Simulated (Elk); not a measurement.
# NaCrO2: a ladder in all numerical settings together

Wanted: the cheapest choice of all numerical settings together that holds the magnetic results of NaCrO2.

Program: Elk 11.2.3 (patched build). Level of theory: PBE with U = 3.70 eV, J = 0.90 eV on Cr d; all-electron APW+lo, Dirac cores, scalar-relativistic bands. Results are calculated unless marked as measured.

Most raw output is cut from this account.

### Step 1. The structure

The structure is trigonal, space group R-3m (No. 166). The conventional cell has a = 2.991 Å, b = 2.991 Å, c = 15.762 Å, α = 90.00°, β = 90.00°, γ = 120.00°. Na has 6 O at 2.34 Å nearest. Nearest to Cr lie 6 O at 2.02 Å. O has 3 Cr at 2.02 Å and 3 Na at 2.34 Å nearest. Farther neighbours and most contacts between anions are not listed.

The cell comes from a database of computed structures and need not be the stable phase.

### Step 2. Rung 1 (rgkmax 5, mesh 4×4×4), start ferro +

Several settings change at once from rung to rung, from a quick look to a careful run; the headings and inputs name them.

Moments are seeded by fields in the spheres (the last three columns under atoms), set against the wanted direction and reduced each loop.

File elk.in:

```
tasks
  0

xctype
  20

rgkmax
  5.0

nempty
  4

swidth
  0.003

reducebf
  0.6

epsengy
  1e-05

maxscl
  100

lmaxi
  2

lmaxapw
  6

lmaxo
  4

gmaxvr
  10.0

spinpol
  .true.

sppath
  './'

avec
  2.82590058829 1.63153446523 9.92882967680
  -2.82590058829 1.63153446523 9.92882967680
  0.00000000000 -3.26306893064 9.92882967680

atoms
  3
  'Na.in'
  1
  0.5000000000 0.5000000000 0.5000000000   0.000000 0.000000 0.000000
  'Cr.in'
  1
  0.0000000000 0.0000000000 0.0000000000   0.000000 0.000000 -0.300000
  'O.in'
  2
  0.2671962800 0.2671962800 0.2671962800   0.000000 0.000000 0.000000
  0.7328037200 0.7328037200 0.7328037200   0.000000 0.000000 0.000000

ngridk
  4 4 4

dft+u
  1 1
  2 2 0.135972 0.033074
```

Run with:

```console
OMP_NUM_THREADS=4 elk
```

The job ended after 22 s (4 threads of Arm Neoverse V1, shared host; peak memory 0.12 GiB).

Spin moment in the muffin-tin sphere by atom:

```
atom  spin moment in the muffin-tin sphere (μB)
 Na1                                       0.00
 Cr2                                       2.70
  O3                                       0.02
  O4                                       0.02
```

Read from the output:

```
magnetization : 3.000 μB
final state   : ferromagnetic
```

After 24 cycles the largest moment stands at 2.70 μB.

### Step 3. Rung 2 (rgkmax 6, mesh 6×6×6), start ferro +

elk.in, as its differences from that of step 2:

```diff
@@ -7,6 +7,6 @@
 rgkmax
-  5.0
+  6.0
 
 nempty
-  4
+  6
 
@@ -31,6 +31,6 @@
 lmaxo
-  4
+  6
 
 gmaxvr
-  10.0
+  12.0
 
@@ -61,3 +61,3 @@
 ngridk
-  4 4 4
+  6 6 6
```

Run with:

```console
OMP_NUM_THREADS=4 elk
```

The job ended after 78 s (4 threads; peak memory 0.19 GiB).

Spin moment in the muffin-tin sphere by atom:

```csv
atom,spin moment in the muffin-tin sphere (μB)
Na1,0.00
Cr2,2.71
O3,0.03
O4,0.03
```

Read from the output:

- magnetization: 3.000 μB
- final state: ferromagnetic

The largest moment moves by +0.01 μB from rung 1, at 4.6 times its CPU time.

### Step 4. Rung 3 (rgkmax 7, mesh 8×8×8), start ferro +

elk.in, as its differences from that of step 3:

```diff
@@ -7,6 +7,6 @@
 rgkmax
-  6.0
+  7.0
 
 nempty
-  6
+  10
 
@@ -28,3 +28,3 @@
 lmaxapw
-  6
+  8
 
@@ -61,3 +61,3 @@
 ngridk
-  6 6 6
+  8 8 8
```

Run with:

```console
OMP_NUM_THREADS=4 elk
```

Wall time 3.5 min (4 threads); peak memory 0.2 GiB.

Read from the output:

```
magnetization  : 3.000 μB
final state    : ferromagnetic
largest moment : 2.721 μB
```

The largest moment moves by +0.01 μB from rung 2, at 2.7 times its CPU time.

### Step 5. Rung 4 (rgkmax 8, mesh 10×10×10), start ferro +

elk.in, as its differences from that of step 4:

```diff
@@ -7,6 +7,6 @@
 rgkmax
-  7.0
+  8.0
 
 nempty
-  10
+  16
 
@@ -28,9 +28,9 @@
 lmaxapw
+  10
+
+lmaxo
   8
 
-lmaxo
-  6
-
 gmaxvr
-  12.0
+  16.0
 
@@ -61,3 +61,3 @@
 ngridk
-  8 8 8
+  10 10 10
```

Run with:

```console
OMP_NUM_THREADS=4 elk
```

Run time: 17 min. Hardware: 4 threads; peak memory 0.46 GiB; 68 min of CPU time.

This step gave:

| Quantity | Value |
| --- | --- |
| magnetization | 3.000 μB |
| final state | ferromagnetic |
| largest moment | 2.726 μB |

The largest moment moves by +0.01 μB from rung 3, at 5.2 times its CPU time.

### Step 6. Side by side

Ladder, by row:

```csv
rung,rgkmax,mesh,empty states an atom,state from the first start,"moment, first (μB)",CPU time (s)
1,5,4x4x4,4,ferromagnetic,2.7,63.13
2,6,6x6x6,6,ferromagnetic,2.712,293.2
3,7,8x8x8,10,ferromagnetic,2.721,785.2
4,8,10x10x10,16,ferromagnetic,2.726,4067
```

### Step 7. Results

```json
{"range of the moment in the table, first start": "2.70 to 2.73 μB", "range of CPU time": "63 s to 68 min", "first rung from which all stay within 0.03 μB of the last": "1"}
```

**Reading.** From rung 1 on the result stays within 0.026 μB of the last rung, inside the margin of 0.03 μB set for it, at 1.6 % of the last rung's cost. Only the parallel start was run, so no other order was compared. With a GGA and lmaxo under 10 this build's totals carry angular errors that reach some ten meV an atom in oxides, so smaller differences are in doubt.

[Logs and program files are shortened in this print: banners, set-up blocks, solver, clock and traceback lines can be left out without a mark of their own.]

[Logs are printed without paths, hosts, clocks, repeated set-up lines and the standing remarks that a program may print on its own settings, such as how far it seeks lower states.]

[Hosts, paths, dates, database ids (printed as entryN), source tags and the programs' standing remarks are cut or masked in the printed files.]

[Where a cell is said to come from a database of computed structures, the database is the Materials Project.]
